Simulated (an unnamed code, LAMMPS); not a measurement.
# Site preference of Se in place of S in amorphous Hg33S25Se8 (66 atoms)

Aim: make Se in place of S at several sites of amorphous Hg33S25Se8 (66 atoms), relax each, and compare their energies.

Calculated with the unnamed code; Kohn-Sham DFT, PBE, PAW (set soft_1), plane waves.

## (1) Starting point

The cell holds 66 atoms: 33 Hg, 25 S and 8 Se. Its edges and angles: a = 12.034 Å, b = 12.034 Å, c = 12.034 Å, α = 90.0°, β = 90.0°, γ = 90.0°. 66 atoms (33 Hg, 25 S, 8 Se) placed at random at 7.67 g/cm³, melted at 2500 K for 10 ps at fixed volume with the Stillinger-Weber II-VI potential (Zhou et al., Phys. Rev. B 88, 085309 (2013)). Quenched from 2500 K to 500 K at 100 K/ps and fixed volume, held 5 ps, then minimised at fixed cell.

Limits known from the start: The quench rate of 100 K/ps is orders of magnitude faster than experiment, which tends to freeze in extra defects. The starting topology of bonds comes from the classical model, and needn't be the one that DFT or experiment would give. Only the Γ point is sampled, in a cell whose shortest periodic width is 12 Å. No spin–orbit coupling is included, so levels derived from the heavy atoms are approximate.

## (2) Single point at the start

A single point comes first, to see the forces before anything moves.

input.yaml

```yaml
crystal:
  lattice:
    - [12.034, 0.0, 0.0]
    - [0.0, 12.034, 0.0]
    - [0.0, 0.0, 12.034]
  atoms:
    - { symbol: Hg, position: [0.06126, 0.62431, 0.53575] }
    - { symbol: Hg, position: [0.7632, 0.20745, 0.11312] }
    - { symbol: Hg, position: [0.05443, 0.87877, 0.68175] }
    - { symbol: Hg, position: [0.03898, 0.07696, 0.27916] }
    - { symbol: Hg, position: [0.50222, 0.70744, 0.11173] }
    - { symbol: Hg, position: [0.70709, 0.18294, 0.47754] }
    - { symbol: Hg, position: [0.03825, 0.42555, 0.77949] }
    - { symbol: Hg, position: [0.33521, 0.23904, 0.9811] }
    - { symbol: Hg, position: [0.37732, 0.0617, 0.38088] }
    - { symbol: Hg, position: [0.02492, 0.40457, 0.12361] }
    - { symbol: Hg, position: [0.49362, 0.76167, 0.5413] }
    - { symbol: Hg, position: [0.3748, 0.63446, 0.35065] }
    - { symbol: Hg, position: [0.05506, 0.14002, 0.91915] }
    - { symbol: Hg, position: [0.67483, 0.9063, 0.2552] }
    - { symbol: Hg, position: [0.41177, 0.46084, 0.64555] }
    - { symbol: Hg, position: [0.46219, 0.35587, 0.20118] }
    - { symbol: Hg, position: [0.60649, 0.39447, 0.95652] }
    - { symbol: Hg, position: [0.31557, 0.98674, 0.06234] }
    - { symbol: Hg, position: [0.88556, 0.87286, 0.97383] }
    - { symbol: Hg, position: [0.60367, 0.08744, 0.87413] }
    - { symbol: Hg, position: [0.33643, 0.76536, 0.78091] }
    - { symbol: Hg, position: [0.77431, 0.894, 0.60648] }
    - { symbol: Hg, position: [0.99782, 0.80218, 0.33969] }
    - { symbol: Hg, position: [0.72773, 0.59081, 0.71235] }
    - { symbol: Hg, position: [0.20989, 0.35393, 0.42927] }
    - { symbol: Hg, position: [0.76128, 0.58547, 0.17656] }
    - { symbol: Hg, position: [0.82472, 0.21669, 0.74376] }
    - { symbol: Hg, position: [0.6185, 0.79682, 0.88125] }
    - { symbol: Hg, position: [0.65474, 0.53733, 0.4477] }
    - { symbol: Hg, position: [0.89932, 0.36816, 0.41917] }
    - { symbol: Hg, position: [0.2745, 0.5154, 0.98404] }
    - { symbol: Hg, position: [0.33089, 0.06562, 0.72505] }
    - { symbol: Hg, position: [0.12751, 0.76644, 0.09887] }
    - { symbol: S, position: [0.1871, 0.68904, 0.90943] }
    - { symbol: S, position: [0.23059, 0.79744, 0.58927] }
    - { symbol: S, position: [0.48487, 0.99824, 0.21222] }
    - { symbol: S, position: [0.02035, 0.63764, 0.74451] }
    - { symbol: S, position: [0.31158, 0.79407, 0.2115] }
    - { symbol: S, position: [0.5946, 0.28942, 0.76456] }
    - { symbol: S, position: [0.82625, 0.42755, 0.81629] }
    - { symbol: S, position: [0.13562, 0.30996, 0.62702] }
    - { symbol: S, position: [0.5542, 0.54199, 0.25396] }
    - { symbol: S, position: [0.72063, 0.78087, 0.08734] }
    - { symbol: S, position: [0.05394, 0.29012, 0.2998] }
    - { symbol: S, position: [0.92863, 0.18478, 0.55654] }
    - { symbol: S, position: [0.13268, 0.34248, 0.95314] }
    - { symbol: S, position: [0.39518, 0.27138, 0.38174] }
    - { symbol: S, position: [0.19487, 0.93669, 0.37922] }
    - { symbol: S, position: [0.57142, 0.35541, 0.52359] }
    - { symbol: S, position: [0.81912, 0.41309, 0.06221] }
    - { symbol: S, position: [0.43172, 0.97002, 0.56164] }
    - { symbol: S, position: [0.3444, 0.2776, 0.76676] }
    - { symbol: S, position: [0.54784, 0.19459, 0.07297] }
    - { symbol: S, position: [0.1186, 0.07614, 0.73003] }
    - { symbol: S, position: [0.26627, 0.54756, 0.51078] }
    - { symbol: S, position: [0.82299, 0.78098, 0.779] }
    - { symbol: S, position: [0.51116, 0.63338, 0.72613] }
    - { symbol: S, position: [0.64556, 0.05613, 0.64083] }
    - { symbol: Se, position: [0.80338, 0.08298, 0.29387] }
    - { symbol: Se, position: [0.83235, 0.08954, 0.93836] }
    - { symbol: Se, position: [0.87886, 0.59823, 0.37687] }
    - { symbol: Se, position: [0.48234, 0.57175, 0.9379] }
    - { symbol: Se, position: [0.08334, 0.98792, 0.08024] }
    - { symbol: Se, position: [0.69011, 0.78268, 0.43987] }
    - { symbol: Se, position: [0.42742, 0.94157, 0.88148] }
    - { symbol: Se, position: [0.95117, 0.96715, 0.50182] }
kpoints:
  mp_grid: { grid: [1, 1, 1] }
hamiltonian:
  xc: pbe
  pseudopotentials: { kind: paw, paw: { folder: soft_1 } }
scf:
  occupations: { method: fermi_dirac, width: 0.05 }
output:
  forces: true
```

Started as:

```console
> dft run input.yaml --threads 8 --pin off --max-ram 15872MiB --backend cpu --events-out ev --progress --plain --runs-dir out
```

Numbers of over 12 decimals in the logs are rounded to 6 here.

Output:

```text
[...]
Pseudopotentials: kind: paw
Pseudopotential: Hg, paw, valence charge 20, recommended cutoff 420 eV (normal), soft_1/Hg.paw
Pseudopotential: S, paw, valence charge 6, recommended cutoff 420 eV (normal), soft_1/S.paw
Pseudopotential: Se, paw, valence charge 16, recommended cutoff 420 eV (normal), soft_1/Se.paw
[... 5 lines on functional and potentials left out ...]
Crystal: 66 atoms, lattice volume = 1742.730 Å³
Basis set: ecut = 420 eV, 34049 PW (Γ), exchange–correlation on 162×162×162 points (8 copies of the dense FFT grid, shifted against one another)
Bands: 535, of which v1, the nominal top of the filled ones, is band 469 counted from 1 (468 counted from 0)
Symmetry: 1 space group operations
Space group: P1 (ITA 1), of the structure as read, at distance tolerance 1.2e-4 Å
k-points: 1
[... 7 lines on functional and potentials left out ...]
Initial density: superposition of atomic densities (chi_scale 0.1, normalization cell, long waves kept (reshape's long-wave potential 0.42 eV rms))
Initial wavefunctions: pseudopotential atomic-orbital guess
[...]
SCF iter   1: F=—  HF=-522213.866926 eV  |F-HF|=—  |Δ(HF+E_count)|=         —  Δρ=3.22e-2  dr2=7.20e1  ethr=3.10e-3  ⟨swp⟩=6.0  Hψ=1895  notcnv=0
preconditioner: auto → LDOS  [metal: Δε(μ)=0.044 eV  Ē_g=8.959 eV  σ=0.050 eV  W_gap=0.21  n_scr=460 (ndim 8)  ℏωp=21.7 eV  f_vac=0.105  D(μ)=28.20/eV (n_scr^D=146)  β→1.0]
[...]
SCF iter  13: F=—  HF=-522205.519982 eV  |F-HF|=—  |Δ(HF+E_count)|=   1.44e-7  Δρ=2.57e-6  dr2=2.98e-7  ethr=1.51e-10  ⟨swp⟩=2.0  Hψ=777  notcnv=0  defer=45
SCF iter  14: F=-522205.519982 eV  HF=-522205.519982 eV  |F-HF|=5.75e-8  |Δ(HF+E_count)|=   2.40e-8  Δρ=1.23e-6  dr2=7.13e-8  ethr=1.07e-11  ⟨swp⟩=4.0  Hψ=1744  notcnv=0
SCF 1 converged in 14 iterations: F = -522205.519982 eV  dr2 = 7.13e-8
[...]
SCF converged after 14 iterations
Free energy (F): -522205.519982 eV
Harris-Foulkes:  -522205.519982 eV  (|F-HF|=5.75e-8)
Internal energy: -522205.200191 eV  (E = F + TS)
E sigma→0 (E₀):  -522205.360086 eV
Entropy (-TS):   -0.319792 eV (-4.845 meV/atom)
Fermi energy:    8.430152 eV
--- Per-component energies (eV) ---
[...]
Σ components = -522205.519982   (vs F -522205.519982, Δ=0.00e0)
--- Forces (eV/Å), atoms counted from 1 ---
  atom   1  Hg    -0.22385474     0.00088635     0.30022582
  atom   2  Hg     0.08191127     0.25317588     0.66424417
  atom   3  Hg     0.35170302    -0.04393768    -0.08553687
  atom   4  Hg     0.60355009    -0.40598640     0.56531101
[...]
atom  66  Se     0.15860590     0.05674413    -0.09311862
  max |Σ_I F_I| component: 5.21e-5 eV/Å
```

Run time: 18 s. Hardware: 8 threads of Arm Neoverse V2, shared host; peak memory 2.6 GiB.

The r.m.s. force at the start is 0.38 eV/Å.

## (3) Relaxation

With the cell held, the atoms are moved downhill towards a nearby minimum.

input.yaml

```yaml
crystal:
  lattice:
    - [12.034, 0.0, 0.0]
    - [0.0, 12.034, 0.0]
    - [0.0, 0.0, 12.034]
  atoms:
    [... the 66 atom lines of step 2 ...]
kpoints:
  mp_grid: { grid: [1, 1, 1] }
hamiltonian:
  xc: pbe
  pseudopotentials: { kind: paw, paw: { folder: soft_1 } }
scf:
  occupations: { method: fermi_dirac, width: 0.05 }
output:
  forces: true
relax:
  f_tol: 0.05
  max_steps: 120
```

Output:

```text
[...]
Crystal: 66 atoms, lattice volume = 1742.730 Å³
Basis set: ecut = 420 eV, 34049 PW (Γ), exchange–correlation on 162×162×162 points (8 copies of the dense FFT grid, shifted against one another)
Bands: 563, of which v1, the nominal top of the filled ones, is band 469 counted from 1 (468 counted from 0)
Symmetry: 1 space group operations
[...]
k-points: 1
[...]
SCF iter   1: F=—  HF=-522213.875234 eV  |F-HF|=—  |Δ(HF+E_count)|=         —  Δρ=3.22e-2  dr2=7.19e1  ethr=3.10e-3  ⟨swp⟩=6.0  Hψ=2009  notcnv=0  defer=43
[...]
SCF iter   9: F=—  HF=-522205.520003 eV  |F-HF|=—  |Δ(HF+E_count)|=   9.02e-5  Δρ=5.61e-5  dr2=1.34e-4  ethr=7.39e-8  ⟨swp⟩=2.0  Hψ=760  notcnv=0  defer=73
SCF iter  10: F=-522205.519957 eV  HF=-522205.519988 eV  |F-HF|=3.11e-5  |Δ(HF+E_count)|=   1.52e-5  Δρ=2.90e-5  dr2=3.69e-5  ethr=6.66e-9  ⟨swp⟩=2.0  Hψ=1812  notcnv=0
SCF 1 converged in 10 iterations: F = -522205.519957 eV  dr2 = 3.69e-5
[...]
relax step   1: F+E_penalty+E_count = -522205.51995716 eV  Δ(F+E_penalty+E_count) = +0.000e0 eV  max|allowed force component| = 9.079e-1 eV/Å  Δτ_max = 0.0000 Å  (10 SCF iters, dr2 threshold 6.25e-5 eV, accepted)
[...]
relax step   2: F+E_penalty+E_count = -522208.93980234 eV  Δ(F+E_penalty+E_count) = -3.420e0 eV  max|allowed force component| = 9.220e-1 eV/Å  Δτ_max = 0.1947 Å  (8 SCF iters, dr2 threshold 5.15e-5 eV, accepted)
[...]
relax step   3: F+E_penalty+E_count = -522210.79319771 eV  Δ(F+E_penalty+E_count) = -1.853e0 eV  max|allowed force component| = 1.199e0 eV/Å  Δτ_max = 0.1950 Å  (7 SCF iters, dr2 threshold 5.31e-5 eV, accepted)
relax step   4: F+E_penalty+E_count = -522212.23570518 eV  Δ(F+E_penalty+E_count) = -1.443e0 eV  max|allowed force component| = 1.052e0 eV/Å  Δτ_max = 0.1949 Å  (7 SCF iters, dr2 threshold 1.00e-4 eV, accepted)
relax step   5: F+E_penalty+E_count = -522213.80883265 eV  Δ(F+E_penalty+E_count) = -1.573e0 eV  max|allowed force component| = 1.641e0 eV/Å  Δτ_max = 0.2000 Å  (7 SCF iters, dr2 threshold 1.00e-4 eV, accepted)
relax step   6: F+E_penalty+E_count = -522215.07619117 eV  Δ(F+E_penalty+E_count) = -1.267e0 eV  max|allowed force component| = 9.664e-1 eV/Å  Δτ_max = 0.1924 Å  (7 SCF iters, dr2 threshold 1.00e-4 eV, accepted)
relax step   7: F+E_penalty+E_count = -522215.86287240 eV  Δ(F+E_penalty+E_count) = -7.867e-1 eV  max|allowed force component| = 5.751e-1 eV/Å  Δτ_max = 0.1976 Å  (6 SCF iters, dr2 threshold 1.00e-4 eV, accepted)
relax step   8: F+E_penalty+E_count = -522216.43935546 eV  Δ(F+E_penalty+E_count) = -5.765e-1 eV  max|allowed force component| = 2.988e-1 eV/Å  Δτ_max = 0.1949 Å  (6 SCF iters, dr2 threshold 1.00e-4 eV, accepted)
relax step   9: F+E_penalty+E_count = -522216.91916466 eV  Δ(F+E_penalty+E_count) = -4.798e-1 eV  max|allowed force component| = 2.424e-1 eV/Å  Δτ_max = 0.2000 Å  (7 SCF iters, dr2 threshold 2.41e-5 eV, accepted)
relax step  10: F+E_penalty+E_count = -522217.36004946 eV  Δ(F+E_penalty+E_count) = -4.409e-1 eV  max|allowed force component| = 2.970e-1 eV/Å  Δτ_max = 0.1969 Å  (7 SCF iters, dr2 threshold 1.59e-5 eV, accepted)
relax step  11: F+E_penalty+E_count = -522217.72541298 eV  Δ(F+E_penalty+E_count) = -3.654e-1 eV  max|allowed force component| = 2.879e-1 eV/Å  Δτ_max = 0.2000 Å  (6 SCF iters, dr2 threshold 5.81e-5 eV, accepted)
relax step  12: F+E_penalty+E_count = -522217.98440613 eV  Δ(F+E_penalty+E_count) = -2.590e-1 eV  max|allowed force component| = 1.132e-1 eV/Å  Δτ_max = 0.1948 Å  (6 SCF iters, dr2 threshold 7.79e-5 eV, accepted)
relax step  13: F+E_penalty+E_count = -522218.17563723 eV  Δ(F+E_penalty+E_count) = -1.912e-1 eV  max|allowed force component| = 1.129e-1 eV/Å  Δτ_max = 0.2000 Å  (10 SCF iters, accepted)
relax step  14: F+E_penalty+E_count = -522218.32108672 eV  Δ(F+E_penalty+E_count) = -1.454e-1 eV  max|allowed force component| = 1.070e-1 eV/Å  Δτ_max = 0.1946 Å  (10 SCF iters, accepted)
relax step  15: F+E_penalty+E_count = -522218.40813208 eV  Δ(F+E_penalty+E_count) = -8.705e-2 eV  max|allowed force component| = 1.468e-1 eV/Å  Δτ_max = 0.1959 Å  (7 SCF iters, dr2 threshold 1.03e-5 eV, accepted)
relax step  16: F+E_penalty+E_count = -522218.47442459 eV  Δ(F+E_penalty+E_count) = -6.629e-2 eV  max|allowed force component| = 1.486e-1 eV/Å  Δτ_max = 0.1431 Å  (6 SCF iters, dr2 threshold 1.94e-5 eV, accepted)
relax step  17: F+E_penalty+E_count = -522218.54788750 eV  Δ(F+E_penalty+E_count) = -7.346e-2 eV  max|allowed force component| = 2.309e-1 eV/Å  Δτ_max = 0.1902 Å  (7 SCF iters, dr2 threshold 2.21e-5 eV, accepted)
relax step  18: F+E_penalty+E_count = -522218.62012532 eV  Δ(F+E_penalty+E_count) = -7.224e-2 eV  max|allowed force component| = 2.578e-1 eV/Å  Δτ_max = 0.1958 Å  (6 SCF iters, dr2 threshold 5.33e-5 eV, accepted)
relax step  19: F+E_penalty+E_count = -522218.69919117 eV  Δ(F+E_penalty+E_count) = -7.907e-2 eV  max|allowed force component| = 4.079e-1 eV/Å  Δτ_max = 0.1930 Å  (6 SCF iters, dr2 threshold 6.65e-5 eV, accepted)
relax step  20: F+E_penalty+E_count = -522218.78611537 eV  Δ(F+E_penalty+E_count) = -8.692e-2 eV  max|allowed force component| = 2.367e-1 eV/Å  Δτ_max = 0.1676 Å  (5 SCF iters, dr2 threshold 1.00e-4 eV, accepted)
relax step  21: F+E_penalty+E_count = -522218.85597032 eV  Δ(F+E_penalty+E_count) = -6.985e-2 eV  max|allowed force component| = 2.345e-1 eV/Å  Δτ_max = 0.1535 Å  (6 SCF iters, dr2 threshold 1.89e-5 eV, accepted)
relax step  22: F+E_penalty+E_count = -522218.92533268 eV  Δ(F+E_penalty+E_count) = -6.936e-2 eV  max|allowed force component| = 1.341e-1 eV/Å  Δτ_max = 0.2000 Å  (7 SCF iters, dr2 threshold 1.85e-5 eV, accepted)
relax step  23: F+E_penalty+E_count = -522218.96308509 eV  Δ(F+E_penalty+E_count) = -3.775e-2 eV  max|allowed force component| = 1.108e-1 eV/Å  Δτ_max = 0.1950 Å  (7 SCF iters, dr2 threshold 5.88e-6 eV, accepted)
relax step  24: F+E_penalty+E_count = -522218.99111447 eV  Δ(F+E_penalty+E_count) = -2.803e-2 eV  max|allowed force component| = 1.226e-1 eV/Å  Δτ_max = 0.0808 Å  (6 SCF iters, dr2 threshold 4.02e-6 eV, accepted)
relax step  25: F+E_penalty+E_count = -522219.01472803 eV  Δ(F+E_penalty+E_count) = -2.361e-2 eV  max|allowed force component| = 8.973e-2 eV/Å  Δτ_max = 0.1084 Å  (6 SCF iters, dr2 threshold 1.03e-5 eV, accepted)
relax step  26: F+E_penalty+E_count = -522219.03877862 eV  Δ(F+E_penalty+E_count) = -2.405e-2 eV  max|allowed force component| = 1.422e-1 eV/Å  Δτ_max = 0.1946 Å  (7 SCF iters, dr2 threshold 4.31e-6 eV, accepted)
[...]
relax step  33: F+E_penalty+E_count = -522219.18671753 eV  Δ(F+E_penalty+E_count) = -2.076e-2 eV  max|allowed force component| = 9.438e-2 eV/Å  Δτ_max = 0.1484 Å  (9 SCF iters, accepted)
relax step  34: F+E_penalty+E_count = -522219.20572043 eV  Δ(F+E_penalty+E_count) = -1.900e-2 eV  max|allowed force component| = 2.010e-1 eV/Å  Δτ_max = 0.1709 Å  (9 SCF iters, accepted)
[...]
relax step  42: F+E_penalty+E_count = -522219.52309639 eV  Δ(F+E_penalty+E_count) = -6.293e-2 eV  max|allowed force component| = 2.651e-1 eV/Å  Δτ_max = 0.1957 Å  (6 SCF iters, dr2 threshold 3.08e-5 eV, accepted)
relax step  43: F+E_penalty+E_count = -522219.60178167 eV  Δ(F+E_penalty+E_count) = -7.869e-2 eV  max|allowed force component| = 1.775e-1 eV/Å  Δτ_max = 0.2000 Å  (6 SCF iters, dr2 threshold 7.03e-5 eV, accepted)
relax step  44: F+E_penalty+E_count = -522219.65602681 eV  Δ(F+E_penalty+E_count) = -5.425e-2 eV  max|allowed force component| = 1.093e-1 eV/Å  Δτ_max = 0.1940 Å  (6 SCF iters, dr2 threshold 1.41e-5 eV, accepted)
relax step  45: F+E_penalty+E_count = -522219.69076627 eV  Δ(F+E_penalty+E_count) = -3.474e-2 eV  max|allowed force component| = 1.155e-1 eV/Å  Δτ_max = 0.1940 Å  (7 SCF iters, dr2 threshold 4.54e-6 eV, accepted)
relax step  46: F+E_penalty+E_count = -522219.71843287 eV  Δ(F+E_penalty+E_count) = -2.767e-2 eV  max|allowed force component| = 1.151e-1 eV/Å  Δτ_max = 0.0842 Å  (6 SCF iters, dr2 threshold 5.07e-6 eV, accepted)
relax step  47: F+E_penalty+E_count = -522219.73523236 eV  Δ(F+E_penalty+E_count) = -1.680e-2 eV  max|allowed force component| = 3.588e-1 eV/Å  Δτ_max = 0.1842 Å  (7 SCF iters, dr2 threshold 1.31e-5 eV, accepted)
relax step  48: F+E_penalty+E_count = -522219.75585769 eV  Δ(F+E_penalty+E_count) = -2.063e-2 eV  max|allowed force component| = 1.124e-1 eV/Å  Δτ_max = 0.0880 Å  (4 SCF iters, dr2 threshold 1.00e-4 eV, accepted)
relax step  49: F+E_penalty+E_count = -522219.78180071 eV  Δ(F+E_penalty+E_count) = -2.594e-2 eV  max|allowed force component| = 4.574e-2 eV/Å  Δτ_max = 0.2000 Å  (9 SCF iters, accepted)
relax step  50: F+E_penalty+E_count = -522219.79224106 eV  Δ(F+E_penalty+E_count) = -1.044e-2 eV  max|allowed force component| = 6.153e-2 eV/Å  Δτ_max = 0.1425 Å  (9 SCF iters, accepted)
relax step  51: F+E_penalty+E_count = -522219.79937686 eV  Δ(F+E_penalty+E_count) = -7.136e-3 eV  max|allowed force component| = 6.923e-2 eV/Å  Δτ_max = 0.0361 Å  (8 SCF iters, accepted)
relax step  52: F+E_penalty+E_count = -522219.80455381 eV  Δ(F+E_penalty+E_count) = -5.177e-3 eV  max|allowed force component| = 3.487e-2 eV/Å  Δτ_max = 0.0336 Å  (5 SCF iters, dr2 threshold 4.79e-6 eV, accepted)
[...]
relax step  53: F+E_penalty+E_count = -522219.80455588 eV  Δ(F+E_penalty+E_count) = -2.068e-6 eV  max|allowed force component| = 3.494e-2 eV/Å  Δτ_max = 0.0000 Å  (4 SCF iters, accepted)
SCF converged after 4 iterations
Free energy (F): -522219.804556 eV
[...]
Internal energy: -522219.804444 eV  (E = F + TS)
E sigma→0 (E₀):  -522219.804500 eV
Entropy (-TS):   -0.000112 eV (-0.002 meV/atom)
Fermi energy:    8.560507 eV
[...]
Σ components = -522219.804556   (vs F -522219.804556, Δ=0.00e0)
--- Forces (eV/Å), atoms counted from 1 ---
  atom   1  Hg     0.02358809    -0.01635510    -0.01479136
  atom   2  Hg     0.03493992    -0.00235384     0.01893908
  atom   3  Hg     0.01071945     0.01553636    -0.00585737
  atom   4  Hg     0.00670482     0.00605519    -0.00179629
[...]
atom  66  Se    -0.00790518     0.00048791     0.00013348
  max |Σ_I F_I| component: 6.47e-5 eV/Å
--- Relaxed structure (53 steps of the walk, 53 accepted, 0 SCFs on fresh bases) ---
  F+E_penalty+E_count = -522219.80455588 eV   max|allowed force component| = 3.494e-2 eV/Å
  atoms:
    - { symbol: Hg, position: [0.153324, 0.616581, 0.508773] }
    - { symbol: Hg, position: [0.542185, 0.134568, 0.174518] }
    - { symbol: Hg, position: [0.046416, 0.951467, 0.603035] }
    - { symbol: Hg, position: [0.029779, 0.098842, 0.329723] }
[...]
- { symbol: Se, position: [0.893159, 0.972082, 0.452896] }
```

Run time: 9.6 min. Hardware: 8 threads; peak memory 2.7 GiB.

The relaxation converged after 53 steps, 14.3 eV below its start, with a largest force component of 0.035 eV/Å.

(Continued in part 2 of 2.)

[Logs are printed without paths, hosts, clocks, repeated set-up lines and the standing remarks that a program may print on its own settings, such as how far it seeks lower states.]

[Hosts, paths, dates, database ids (printed as entryN), source tags and the programs' standing remarks are cut or masked in the printed files.]
